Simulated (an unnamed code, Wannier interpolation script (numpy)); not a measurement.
# Berry curvature and Hall response of Gd

Wanted: a Wannier model of Gd with spin–orbit coupling, checked against the run, and its Hall response.

Main program and level: unnamed code; PBE with U = 6 eV on Gd, plane waves, spinors with spin–orbit coupling; Wannier interpolation.

### Step 1. Set-up

It takes space group P6_3/mmc (No. 194, hexagonal). The conventional cell has a = 3.636 Å, b = 3.636 Å, c = 5.783 Å, α = 90.00°, β = 90.00°, γ = 120.00°. Nearest to Gd lie 12 Gd at 3.57 to 3.64 Å.

As a file:

```cif
data_structure
_symmetry_space_group_name_H-M 'P6_3/mmc'
_symmetry_Int_Tables_number 194
_cell_length_a 3.6360
_cell_length_b 3.6360
_cell_length_c 5.7826
_cell_angle_alpha 90.000
_cell_angle_beta 90.000
_cell_angle_gamma 120.000
_cell_volume 66.21
loop_
_atom_site_label
_atom_site_type_symbol
_atom_site_symmetry_multiplicity
_atom_site_Wyckoff_symbol
_atom_site_fract_x
_atom_site_fract_y
_atom_site_fract_z
_atom_site_occupancy
Gd1 Gd 2 c 0.33333 0.66667 0.25000 1
```

The cell is taken from the Crystallography Open Database. 

### Step 2. The state with spin–orbit coupling

Without spin–orbit coupling the anomalous Hall conductivity of a collinear magnet vanishes, so the run uses two-component states. It also sets the energy scale for the windows of the Wannier step. With the coupling on, the direction of the moments lowers the symmetry and decides which components may be finite. A path through the zone is solved too, as a test for the model.

Starting order: parallel moments, majority spin along (1.00, 0.00, 0.00).

input.yaml

```yaml
crystal:
  lattice:
    - [3.636, 0.0, 0.0]
    - [-1.818, 3.1488683682, 0.0]
    - [0.0, 0.0, 5.7826]
  atoms:
    - { symbol: Gd, position: [0.3333333333, 0.6666666667, 0.25], spin: 7.0, spin_axis: [1.0, 0.0, 0.0] }
    - { symbol: Gd, position: [0.6666666667, 0.3333333333, 0.75], spin: 7.0, spin_axis: [1.0, 0.0, 0.0] }
kpoints:
  mp_grid: { grid: [7, 7, 4] }
  band_path:
    path:
      - [0.0, 0.0, 0.0]
      - [0.5, 0.0, 0.0]
      - [0.3333333333, 0.3333333333, 0.0]
      - [0.0, 0.0, 0.0]
      - [0.0, 0.0, 0.5]
      - [0.5, 0.0, 0.5]
    npoints: 15
scf:
  occupations: { method: fermi_dirac, width: 0.05 }
  n_extra_bands: 46
  max_iter: 120
hamiltonian:
  xc: pbe
  hubbard: { sites: [{ species: Gd, l: f, u_eff: 6.0 }] }
magnetization:
  noncollinear: true
  spin_orbit: true
output:
  write_bands: true
  eigenvalues: true
checkpoint:
  write: ck
```

Run with:

```bash
> dft run input.yaml --threads 4 --pin off --max-ram 8192MiB --backend cpu --events-out ev --progress --plain --runs-dir out
```

Numbers of over 12 decimals in the logs are rounded to 6 here.

What it wrote:

```text
Gd: projections on atomic orbitals take those of the free atom [Kr 4d10] 4f7 5s2 5p6 5d1 6s2, of charge +0.00 (hamiltonian.pseudopotentials.projection_atoms); the dataset's partial waves leave at most 3.2e-4 of an orbital's norm unspanned inside its sphere
scf.n_extra_bands = 46 over 36 filled bands (N_el = 36.0): the run solves 82 bands
Engine: dft, aarch64-unknown-linux-gnu
Pseudopotentials: kind: paw_fr
Pseudopotential: Gd, paw_fr, valence charge 18, recommended cutoff 420 eV (normal), Gd.paw#standard-fr
Functional definition: PBE
  parameter kappa = 0.804
  parameter beta = 0.066725
  exchange = pbe_x(kappa = kappa, mu = beta*pi^2/3)
  correlation = pbe_c(beta = beta)
Crystal: 2 atoms, lattice volume = 66.207 Å³
Basis set: ecut = 420 eV, 1291 PW (Γ)
Bands: 82, of which v1, the nominal top of the filled ones, is band 36 counted from 1 (35 counted from 0)
Symmetry: 4 space group operations + 4 with time reversal
Magnetic group: BNS 63.463 (UNI 561), of the structure as read, at distance tolerance 4.0e-5 Å
k-points: 48 of 196 (time reversal used)
Projection manifold: j_resolved (fully-relativistic pseudo-atomic orbitals)
Non-local potential: Gd, projectors of the file, l = 0: 3, l = 1: 4, l = 2: 4, l = 3: 6
PAW form: soft (Blöchl's): semilocal exchange-correlation on the pseudo side does not see the compensation charge
PAW one-centre angular grid: Gd, 590 points (default); XC on 64 Gauss nodes
Initial density: superposition of atomic densities (chi_scale 0.1, normalization cell)
Starting moments: Σ|m| = 14 μB on 2 of 2 sites
Initial wavefunctions: pseudopotential atomic-orbital guess
Functional: x = pbe(κ = 0.804, μ = 0.219515), c = pbe(β = 0.066725)
SCF iter   1: F=—  HF=-18679.396193 eV  |F-HF|=—  |Δ(HF+E_count)|=         —  Δρ=5.34e-1  dr2=2.44e0  dr2_m=4.32e1  ethr=3.10e-3  |M|=1.60e1 ∫|m|=1.60e1 μB  |m|>n=0.0e0 m-floor=0.0e0 τ_xc=6.6e-15 mc-row=0.0e0  β_m=1.00  ⟨swp⟩=5.4  Hψ=18602  notcnv=0  defer=800
preconditioner: auto → Kerker (q_TF=auto, 2.465 Å⁻¹)  [metal: Δε(μ)=0.079 eV  Ē_g=16.533 eV  σ=0.050 eV  W_gap=0.36  n_scr=22 (ndim 8)  ℏωp=25.8 eV  f_vac=0.000  D(μ)=2.01/eV (n_scr^D=22)]
spin=Noncollinear: Kerker preconditioning applied to the charge; magnetization (m_x, m_y, m_z) channels mix plain (no charge-response kernel on spin).
SCF iter   2: F=—  HF=-18670.596470 eV  |F-HF|=—  |Δ(HF+E_count)|=    8.80e0  Δρ=4.31e-2  dr2=1.03e0  dr2_m=2.82e-1  ethr=3.10e-3  |M|=1.57e1 ∫|m|=1.57e1 μB  |m|>n=2.4e-4 m-floor=2.4e-4 τ_xc=2.7e-3 mc-row=2.4e-4  β_m=0.30  ⟨swp⟩=3.0  Hψ=7968  notcnv=0  defer=1737
preconditioner: auto → Resta (q_TF=auto, 2.465 Å⁻¹)  ε∞=3.3  [insulator: Δε(μ)=0.111 eV  Ē_g=16.925 eV  σ=0.050 eV  W_gap=0.50  n_scr=22 (ndim 8)  ℏωp=25.8 eV  f_vac=0.000  D(μ)=0.89/eV (n_scr^D=2)  ε∞_Penn≈3.3]
spin=Noncollinear: Resta preconditioning applied to the charge; magnetization (m_x, m_y, m_z) channels mix plain (no charge-response kernel on spin).
SCF iter   3: F=—  HF=-18678.601755 eV  |F-HF|=—  |Δ(HF+E_count)|=    8.01e0  Δρ=3.88e-2  dr2=5.09e-2  dr2_m=2.28e-1  ethr=2.86e-3  |M|=1.57e1 ∫|m|=1.57e1 μB  |m|>n=0.0e0 m-floor=0.0e0 τ_xc=4.3e-3 mc-row=0.0e0  β_m=0.30  ⟨swp⟩=3.0  Hψ=6941  notcnv=0  defer=1722
SCF iter   4: F=—  HF=-18681.709896 eV  |F-HF|=—  |Δ(HF+E_count)|=    3.11e0  Δρ=2.40e-2  dr2=1.59e-2  dr2_m=8.77e-2  ethr=1.41e-4  |M|=1.57e1 ∫|m|=1.57e1 μB  |m|>n=0.0e0 m-floor=0.0e0 τ_xc=5.2e-3 mc-row=0.0e0  β_m=0.30  ⟨swp⟩=4.0  Hψ=7389  notcnv=0  defer=1700
SCF iter   5: F=—  HF=-18683.195584 eV  |F-HF|=—  |Δ(HF+E_count)|=    1.49e0  Δρ=1.63e-2  dr2=3.39e-3  dr2_m=4.03e-2  ethr=4.41e-5  |M|=1.56e1 ∫|m|=1.56e1 μB  |m|>n=0.0e0 m-floor=0.0e0 τ_xc=5.7e-3 mc-row=0.0e0  β_m=1.00  ⟨swp⟩=4.7  Hψ=6227  notcnv=0  defer=1700
SCF iter   6: F=—  HF=-18683.768073 eV  |F-HF|=—  |Δ(HF+E_count)|=   5.72e-1  Δρ=3.46e-3  dr2=5.00e-3  dr2_m=3.57e-4  ethr=9.43e-6  |M|=1.56e1 ∫|m|=1.56e1 μB  |m|>n=0.0e0 m-floor=0.0e0 τ_xc=5.9e-3 mc-row=0.0e0  β_m=0.30  ⟨swp⟩=3.2  Hψ=5863  notcnv=0  defer=1702
SCF iter   7: F=—  HF=-18684.158832 eV  |F-HF|=—  |Δ(HF+E_count)|=   3.91e-1  Δρ=1.78e-3  dr2=1.44e-3  dr2_m=2.67e-4  ethr=9.43e-6  |M|=1.56e1 ∫|m|=1.56e1 μB  |m|>n=0.0e0 m-floor=0.0e0 τ_xc=6.3e-3 mc-row=0.0e0  β_m=0.30  ⟨swp⟩=2.9  Hψ=6610  notcnv=0  defer=1747
SCF iter   8: F=—  HF=-18684.354425 eV  |F-HF|=—  |Δ(HF+E_count)|=   1.96e-1  Δρ=1.87e-3  dr2=5.91e-4  dr2_m=5.52e-4  ethr=3.99e-6  |M|=1.56e1 ∫|m|=1.56e1 μB  |m|>n=0.0e0 m-floor=0.0e0 τ_xc=6.5e-3 mc-row=0.0e0  β_m=0.30  ⟨swp⟩=3.5  Hψ=4724  notcnv=0  defer=1747
SCF iter   9: F=—  HF=-18684.452365 eV  |F-HF|=—  |Δ(HF+E_count)|=   9.79e-2  Δρ=2.64e-3  dr2=8.66e-4  dr2_m=1.07e-3  ethr=1.64e-6  |M|=1.56e1 ∫|m|=1.56e1 μB  |m|>n=0.0e0 m-floor=0.0e0 τ_xc=6.8e-3 mc-row=0.0e0  β_m=0.30  ⟨swp⟩=3.9  Hψ=6312  notcnv=0  defer=1748
SCF iter  10: F=—  HF=-18684.500545 eV  |F-HF|=—  |Δ(HF+E_count)|=   4.82e-2  Δρ=1.94e-3  dr2=2.01e-5  dr2_m=5.88e-4  ethr=1.64e-6  |M|=1.56e1 ∫|m|=1.56e1 μB  |m|>n=0.0e0 m-floor=0.0e0 τ_xc=6.9e-3 mc-row=0.0e0  β_m=0.30  ⟨swp⟩=3.0  Hψ=5704  notcnv=0  defer=1750
[...]
SCF iter  14: F=—  HF=-18684.548303 eV  |F-HF|=—  |Δ(HF+E_count)|=   3.48e-3  Δρ=1.16e-3  dr2=1.36e-6  dr2_m=2.14e-4  ethr=1.90e-9  |M|=1.56e1 ∫|m|=1.56e1 μB  |m|>n=0.0e0 m-floor=0.0e0 τ_xc=7.3e-3 mc-row=0.0e0  β_m=0.30  ⟨swp⟩=4.1  Hψ=6264  notcnv=0  defer=1766
SCF iter  15: F=—  HF=-18684.550149 eV  |F-HF|=—  |Δ(HF+E_count)|=   1.85e-3  Δρ=9.72e-4  dr2=1.45e-6  dr2_m=1.50e-4  ethr=1.90e-9  |M|=1.56e1 ∫|m|=1.56e1 μB  |m|>n=0.0e0 m-floor=0.0e0 τ_xc=7.4e-3 mc-row=0.0e0  β_m=0.30  ⟨swp⟩=4.3  Hψ=6129  notcnv=0  defer=1766
Mixer restart at iter 15: flushing history
spin-set hold released at iteration 15 (site moments contracting): the magnetisation degrees of freedom join the quasi-Newton model from the next iteration; the mixer history was flushed
SCF iter  16: F=—  HF=-18684.551142 eV  |F-HF|=—  |Δ(HF+E_count)|=   9.93e-4  Δρ=8.25e-4  dr2=6.78e-7  dr2_m=1.09e-4  ethr=1.90e-9  |M|=1.56e1 ∫|m|=1.56e1 μB  |m|>n=0.0e0 m-floor=0.0e0 τ_xc=7.4e-3 mc-row=0.0e0  β_m=0.65  ⟨swp⟩=4.3  Hψ=6056  notcnv=0  defer=1766
SCF iter  17: F=—  HF=-18684.552486 eV  |F-HF|=—  |Δ(HF+E_count)|=   1.34e-3  Δρ=3.03e-4  dr2=7.72e-7  dr2_m=1.66e-5  ethr=1.88e-9  |M|=1.56e1 ∫|m|=1.56e1 μB  |m|>n=0.0e0 m-floor=0.0e0 τ_xc=7.6e-3 mc-row=0.0e0  β_m=0.82  ⟨swp⟩=4.5  Hψ=6674  notcnv=0  defer=1766
SCF iter  18: F=—  HF=-18684.552641 eV  |F-HF|=—  |Δ(HF+E_count)|=   1.55e-4  Δρ=4.53e-5  dr2=7.03e-8  dr2_m=6.97e-7  ethr=2.78e-10  |M|=1.56e1 ∫|m|=1.56e1 μB  |m|>n=0.0e0 m-floor=0.0e0 τ_xc=7.7e-3 mc-row=0.0e0  β_m=0.91  ⟨swp⟩=12.3  Hψ=30621  notcnv=0
SCF iter  19: F=—  HF=-18684.552649 eV  |F-HF|=—  |Δ(HF+E_count)|=   8.52e-6  Δρ=2.36e-5  dr2=3.84e-9  dr2_m=1.75e-7  ethr=1.95e-10  |M|=1.56e1 ∫|m|=1.56e1 μB  |m|>n=0.0e0 m-floor=0.0e0 τ_xc=7.7e-3 mc-row=0.0e0  β_m=0.96  ⟨swp⟩=5.1  Hψ=14014  notcnv=0
SCF iter  20: F=—  HF=-18684.552650 eV  |F-HF|=—  |Δ(HF+E_count)|=   1.07e-6  Δρ=7.38e-6  dr2=3.26e-9  dr2_m=2.05e-8  ethr=1.07e-11  |M|=1.56e1 ∫|m|=1.56e1 μB  |m|>n=0.0e0 m-floor=0.0e0 τ_xc=7.7e-3 mc-row=0.0e0  β_m=0.98  ⟨swp⟩=6.0  Hψ=14135  notcnv=0
SCF iter  21: F=—  HF=-18684.552651 eV  |F-HF|=—  |Δ(HF+E_count)|=   2.45e-7  Δρ=9.00e-6  dr2=4.25e-8  dr2_m=3.75e-9  ethr=9.07e-12  |M|=1.56e1 ∫|m|=1.56e1 μB  |m|>n=0.0e0 m-floor=0.0e0 τ_xc=7.7e-3 mc-row=0.0e0  β_m=0.74  ⟨swp⟩=6.8  Hψ=14566  notcnv=0
SCF iter  22: F=-18684.552651 eV  HF=-18684.552651 eV  |F-HF|=2.22e-10  |Δ(HF+E_count)|=   5.38e-8  Δρ=7.82e-7  dr2=1.41e-10  dr2_m=7.98e-11  ethr=9.07e-12  |M|=1.56e1 ∫|m|=1.56e1 μB  |m|>n=0.0e0 m-floor=0.0e0 τ_xc=7.7e-3 mc-row=0.0e0  ⟨swp⟩=6.0  Hψ=13366  notcnv=0
SCF 1 converged in 22 iterations: F = -18684.552651 eV  dr2 = 1.41e-10
  greatest PAW one-centre occupation: 0.988 electrons in one spin orbital (limit 2), on the Gd atom at site 1 (counted from 0), in its partial waves of l = 0
NSCF: frozen V_eff on 76 k-points
SCF converged after 22 iterations
Magnetization: |M| = 15.5754 μB,  M = (+15.5754, +0.0000, -0.0000) μB
Absolute magnetization: 15.5756 μB (∫|m|, with the PAW one-centre terms)
  site 0: m = (+7.4601, -0.0000, -0.0000) μB, |m| = 7.4601 μB  (R = 1.47 Å)
  site 1: m = (+7.4601, -0.0000, -0.0000) μB, |m| = 7.4601 μB  (R = 1.47 Å)
Free energy (F): -18684.552651 eV
Harris-Foulkes:  -18684.552651 eV  (|F-HF|=2.22e-10)
Internal energy: -18684.540578 eV  (E = F + TS)
E sigma→0 (E₀):  -18684.546614 eV
Entropy (-TS):   -0.012073 eV (-6.036 meV/atom)
Fermi energy:    12.319204 eV
--- Per-component energies (eV) ---
  E_band       = -116.775913
  E_kinetic    = 809.384966
  E_local      = -4227.872131  (includes V_loc(G=0)·N_el)
  E_nonlocal   = 569.260308
  E_hartree    = 1742.211096
  E_xc         = -467.426765
  E_vxc        = -507.128156  (∫ρ·V_xc dr)
  E_hubbard    = 0.046956  (on-site DFT+U / exact-exchange correction)
  E_vhub       = -41.912950  (the Hubbard potential's part of the band-sum identity)
  E_paw        = -12914.015719  (= ΣΔE_a)
  E_vpaw       = -202.930532  (= ΣTr[D̂ρ^β])
  E_aug_tail   = 0.000000  (compensation charges beyond the density's cutoff)
  E_ewald      = -4196.129290
  E_smearing   = -0.012073  (= −TS)
  E_closure    = -0.000000  (closes the sum)
  Σ components = -18684.552651   (vs F -18684.552651, Δ=0.00e0)
--- Hubbard shell moments (per corrected site; Tr N, ν in electrons; μ in μ_B) ---
  shell 0: Tr N=7.0011  μ_S=(+6.9472, -0.0000, +0.0000)  μ_L=(+0.0229, +0.0000, -0.0000)  μ=(+6.9700, +0.0000, -0.0000)  ν=0.2115 along (+1.000, +0.000, +0.000)
  shell 1: Tr N=7.0011  μ_S=(+6.9472, +0.0000, +0.0000)  μ_L=(+0.0229, +0.0000, -0.0000)  μ=(+6.9700, +0.0000, -0.0000)  ν=0.2115 along (+1.000, +0.000, -0.000)
--- Band table (eV; the first three rows and the last of 48) ---
  k-point 0: bands = [... 32 lower, 9.6940, 10.8625, 13.2011, 13.4624, 13.4625, 13.6203, 14.0505, 14.0737, ... 42 higher]
  k-point 1: bands = [... 32 lower, 9.5099, 10.6336, 12.6937, 13.2372, 13.3118, 13.3297, 13.6869, 13.7843, ... 42 higher]
  k-point 2: bands = [... 32 lower, 9.6784, 9.6784, 12.6206, 12.6206, 13.3756, 13.3756, 13.3821, 13.3821, ... 42 higher]
  k-point 47: bands = [... 32 lower, 11.1868, 11.1868, 11.8474, 11.8474, 12.7750, 12.7750, 13.0864, 13.0864, ... 42 higher]
Occupation matrices written to <dir>
```

Run time: 2.2 min. Hardware: 4 threads of Arm Neoverse N1, shared host; peak memory 1.2 GiB.

Numbers from this step:

- Fermi energy: 12.32 eV
- magnetization: 15.58 μB

Spin moment about the atom, smooth weight 0.5 Å wide by atom:

| atom | x (μB) | y (μB) | z (μB) | size |
| --- | --- | --- | --- | --- |
| Gd1 | 6.92 | 0.00 | 0.00 | 6.92 |
| Gd2 | 6.92 | 0.00 | 0.00 | 6.92 |

The run ends ferromagnetic, in the typed pattern.

[end of part 1 of 3]

[Logs and program files are shortened in this print: banners, set-up blocks, solver, clock and traceback lines can be left out without a mark of their own.]

[Logs are printed without paths, hosts, clocks, repeated set-up lines and the standing remarks that a program may print on its own settings, such as how far it seeks lower states.]

[Hosts, paths, dates, database ids (printed as entryN), source tags and the programs' standing remarks are cut or masked in the printed files.]

[Where a cell is said to come from a database of computed structures, the database is the Materials Project.]

[Lattice constants of own cells that a recipe calls measured were typed without a cited source.]
